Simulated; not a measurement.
# Band gap of NaTaO3 (Pnma) from density functionals to GW, part 2 of 2

Wanted: a ladder of band gaps for NaTaO3 (Pnma), from density functionals to G0W0.

Density functionals, hybrids and G0W0, plane waves, PAW. Known limits of the many-body steps: finite bands, screening cutoff and k mesh; no spin-orbit coupling in G0W0.

So far. Step 6 (G0W0@LDA, 2×2×2 mesh, 982 empty bands, screening to 150 …): Over all 8 irreducible mesh points the G0W0 gap is 3.987 eV, direct, at k = Γ. The LDA gap of this run on the mesh is 2.554 eV. The two states that bound the G0W0 gap lie that far apart at the start, so the correction of the gap is 3.987 − 2.554 = +1.433 eV. Step 7 (G0W0@HSE06, 2×2×2 mesh, 456 empty bands, screening to …): Over all 8 irreducible mesh points the G0W0 gap is 4.442 eV, direct, at k = Γ.

In doubt: masses and optical values from hybrid runs of this build are listed as unsure (steps 7, 8), which bears on the screening that GW takes from such a start.

## Step 8: G0W0@PBE0, 2×2×2 mesh, 456 empty bands, screening to 90 eV

This step: G0W0 on PBE0, plane waves, PAW.

input.yaml

```yaml
crystal:
  lattice:
    - [5.5212, 0.0, 0.0]
    - [0.0, 7.789, 0.0]
    - [0.0, 0.0, 5.4768]
  atoms:
    - { symbol: Na, position: [0.518, 0.25, 0.0023] }
    - { symbol: Na, position: [0.482, 0.75, 0.9977] }
    - { symbol: Na, position: [0.982, 0.75, 0.5023] }
    - { symbol: Na, position: [0.018, 0.25, 0.4977] }
    - { symbol: Ta, position: [0.0, 0.0, 0.0] }
    - { symbol: Ta, position: [0.0, 0.5, 0.0] }
    - { symbol: Ta, position: [0.5, 0.0, 0.5] }
    - { symbol: Ta, position: [0.5, 0.5, 0.5] }
    - { symbol: O, position: [0.9899, 0.25, 0.9384] }
    - { symbol: O, position: [0.0101, 0.75, 0.0616] }
    - { symbol: O, position: [0.5101, 0.75, 0.4384] }
    - { symbol: O, position: [0.4899, 0.25, 0.5616] }
    - { symbol: O, position: [0.2845, 0.031, 0.2143] }
    - { symbol: O, position: [0.7155, 0.531, 0.7857] }
    - { symbol: O, position: [0.2155, 0.969, 0.7143] }
    - { symbol: O, position: [0.7845, 0.469, 0.2857] }
    - { symbol: O, position: [0.7155, 0.969, 0.7857] }
    - { symbol: O, position: [0.2845, 0.469, 0.2143] }
    - { symbol: O, position: [0.7845, 0.031, 0.2857] }
    - { symbol: O, position: [0.2155, 0.531, 0.7143] }
kpoints:
  mp_grid: { grid: [2, 2, 2] }
hamiltonian:
  xc: pbe0
scf:
  occupations: { method: fixed }
gw:
  n_empty_bands: 456
  ecut_chi: 90
  qp_bands: [v4, c4]
  qp_kpoints: band_edges
  screening: { model: contour_deformation }
```

On the command line:

```bash
$ dft run input.yaml --threads 24 --pin off --max-ram 82944MiB --backend cuda --events-out ev --progress --plain --runs-dir out --devices 1 --max-vram 78GiB
```

Numbers of over 12 decimals in the logs are rounded to 6 here.

Log:

```text
GPUs: using 1 of 1 available (devices: 1).
[...]
Crystal: 20 atoms, lattice volume = 235.528 Å³
Basis set: ecut = 420 eV, 4555 PW (Γ)
Bands: 100, of which v1, the nominal top of the filled ones, is band 80 counted from 1 (79 counted from 0)
Symmetry: 8 space group operations
[...]
k-points: 8
[...]
1    81     12.8014   -13.9168    -4.1267   -18.5548  0.8231    13.3149    13.3127  root
     1    82     12.8014   -13.9168    -4.1267   -18.5548  0.8231    13.3149    13.3127  root
     1    83     12.8227   -14.0530    -4.0772   -18.6537  0.8223    13.3486    13.3463  root
[...]
7    81     12.7994   -13.9884    -4.1209   -18.6255  0.8222    13.3179    13.3156  root
     7    82     12.7994   -13.9884    -4.1209   -18.6255  0.8222    13.3179    13.3156  root
     7    83     12.7994   -13.9884    -4.1209   -18.6255  0.8222    13.3179    13.3156  root
     7    84     12.7994   -13.9884    -4.1209   -18.6255  0.8222    13.3179    13.3156  root
```

Run time: 27 s. Hardware: 1 × NVIDIA GB200 (shared by 2 runs) with 24 threads of Arm Neoverse V2, shared host; peak memory 2.4 GiB.

This step gave:

* bands summed: 536
* RPA ε∞ on this mesh (eigenvalues): 3.745, 3.891, 3.972
* plane waves in the screening matrix: 477
* G0W0 gap over the corrected points: 4.677 eV
* k of the valence top: 0, 0, 0
* k of the conduction bottom: 0, 0, 0
* starting gap on the mesh: 4.865 eV
* Z at the valence top: 0.7876
* Z at the conduction bottom: 0.8366
* least direct G0W0 gap over the corrected points: 4.677 eV

Over all 8 irreducible mesh points the G0W0 gap is 4.677 eV, direct, at k = Γ. The PBE0 gap of this run on the mesh is 4.865 eV. The two states that bound the G0W0 gap lie that far apart at the start, so the correction of the gap is 4.677 − 4.865 = −0.188 eV. G0W0@PBE0 against G0W0@HSE06 with 536 bands: 4.677 − 4.442 = +0.235 eV, with the same mesh, files and cutoffs, and both edges at the same k points. The program's warnings for this run: coarse exchange mesh.

## Step 9: Gap and time by level

Each gap is the least one over the points named; times are wall times on shared hosts, not benchmarks. A G0W0 time includes the run's own self-consistent start. Runs with listed points see these and the mesh alone, so an edge that moves elsewhere is missed. Rows marked * are further runs, not shown as steps, whose inputs differ from the G0W0 step on the same start in the columns given; solver thresholds can differ too.

```csv
level,mesh,"files, cutoff","bands summed, screening",points,gap (eV),valence top,conduction bottom,least direct gap (eV),time
LDA,4×4×4,"soft_2 PAW, 420 eV",-,mesh and path,2.591,Γ,Γ,2.591,2.3 s
LDA+SOC,4×4×4,"soft_2 PAW, 420 eV",-,mesh and listed points,2.473,Γ,Γ,2.473,3.1 s
HSE06,4×2×4,"soft_2 PAW, 420 eV",-,mesh and listed points,4.126,Γ,Γ,4.126,16 s
PBE0,4×2×4,"soft_2 PAW, 420 eV",-,mesh and listed points,4.881,Γ,Γ,4.881,16 s
G0W0@LDA*,2×2×2,"soft_2 PAW, 420 eV","241, 45 eV",all 8 irreducible mesh points,4.147,Γ,Γ,4.147,3 s
G0W0@LDA*,2×2×2,"soft_2 PAW, 420 eV","536, 90 eV",all 8 irreducible mesh points,3.935,Γ,Γ,3.935,5 s
G0W0@LDA,2×2×2,"soft_2 PAW, 420 eV","1062, 150 eV",all 8 irreducible mesh points,3.987,Γ,Γ,3.987,14 s
G0W0@HSE06,2×2×2,"soft_2 PAW, 420 eV","536, 90 eV",all 8 irreducible mesh points,4.442,Γ,Γ,4.442,25 s
G0W0@PBE0,2×2×2,"soft_2 PAW, 420 eV","536, 90 eV",all 8 irreducible mesh points,4.677,Γ,Γ,4.677,27 s
```

## Step 10: Summary of results

* LDA, over mesh and path: 2.591 eV
* LDA+SOC, over mesh and listed points: 2.473 eV
* HSE06, over mesh and listed points: 4.126 eV
* PBE0, over mesh and listed points: 4.881 eV
* G0W0@LDA (1062 bands, 2×2×2), over all 8 irreducible mesh points: 3.987 eV
* G0W0@HSE06, over all 8 irreducible mesh points: 4.442 eV
* G0W0@PBE0, over all 8 irreducible mesh points: 4.677 eV
* known limits: finite bands, screening cutoff and k mesh; no spin-orbit coupling in G0W0

**Reading.** The rows run from 2.473 eV (LDA+SOC) to 4.881 eV (PBE0). They differ in mesh, bands and screening cutoff of G0W0 and the points over which the gap was sought as well as in level, so only pairs that share these are like for like. LDA+SOC against LDA: 2.473 − 2.591 = −0.118 eV, with the same mesh, set of files (read in its fully relativistic form for the spin-orbit run) and cutoff, and both edges at the same k points. The spin-orbit run sees mesh and listed points alone, so its gap is an upper bound: the coupling can move an edge off these points, and the change over the zone, its sign included where it is small, is not known. PBE0 against HSE06: 4.881 − 4.126 = +0.755 eV, with the same mesh, files and cutoff, and both edges at the same k points. G0W0@HSE06 against G0W0@LDA with 536 bands: 4.442 − 3.935 = +0.507 eV, with the same mesh, files and cutoffs, and both edges at the same k points. G0W0@PBE0 against G0W0@HSE06 with 536 bands: 4.677 − 4.442 = +0.235 eV, with the same mesh, files and cutoffs, and both edges at the same k points. G0W0@LDA (1062 bands, 2×2×2) moves the gap of its own start on the mesh by 3.987 − 2.554 = +1.433 eV, between the same two levels. Both edges that LDA shows over mesh and path lie at k points where levels were corrected. Levels at other points were not corrected, so a lower G0W0 gap elsewhere in the zone is not ruled out. G0W0@HSE06 moves the gap of its own start on the mesh by 4.442 − 4.105 = +0.337 eV, between the same two levels. Both edges that HSE06 shows over mesh and listed points lie at k points where levels were corrected. Levels at other points were not corrected, so a lower G0W0 gap elsewhere in the zone is not ruled out. G0W0@PBE0 moves the gap of its own start on the mesh by 4.677 − 4.865 = −0.188 eV, between the same two levels. Both edges that PBE0 shows over mesh and listed points lie at k points where levels were corrected. Levels at other points were not corrected, so a lower G0W0 gap elsewhere in the zone is not ruled out. What spin-orbit coupling does to the G0W0 levels was not computed, so no sum with the G0W0 gap is formed. For G0W0@LDA: from 241 bands and 45 eV to 1062 bands and 150 eV the gap moves by 3.987 − 4.147 = −0.160 eV (rung by rung 4.147, 3.935, 3.987 eV); bands and screening cutoff rise together, so their parts are not told apart. The gap turns back along the series (4.147, 3.935, 3.987 eV), so no line is drawn and the limit is not known. The other G0W0 rows are shown at one basis each (536 bands), so their distance from the limit is not known here. For G0W0@PBE0: the program's warnings for this run: coarse exchange mesh. The G0W0 runs are scalar-relativistic. No pair of G0W0 runs that differ in the mesh alone is shown (2×2×2 is a supercell whose nearest images lie 11 Å apart), so the error from the mesh is not known here. G0W0@LDA runs of this series with other atomic data on the same mesh, not shown as steps, give 3.954 eV (hard PAW, 930 eV, 564 bands, screening to 90 eV; the table's row with the same empty bands and screening cutoff has 3.935 eV); where bands and cutoffs differ too, the part of the files is not isolated.

[Paths, hosts, dates, memory and timing lines, banners, echoed tables and standing remarks are left out of the program output.]

[Logs are printed without paths, hosts, clocks, repeated set-up lines and the standing remarks that a program may print on its own settings, such as how far it seeks lower states.]

[Runs of the session that timed out or met a known fault of the program may be left out.]

[Cells called generated may have been cut or substituted from an entry of the Crystallography Open Database or the Materials Project.]

[Hosts, paths, dates, database ids (printed as entryN), source tags and the programs' standing remarks are cut or masked in the printed files.]

[Where an RPA ε∞ is given, it is that of the G0W0 mesh and is not shown converged in it. Names of k-points follow the symmetry that the program found, which can be lower than the space group named. Band edges on a path are those of the sampled points; other points can move an edge, and change direct to indirect where valleys lie close.]

[Hybrid gaps are those of their k-mesh and are not shown converged in it.]
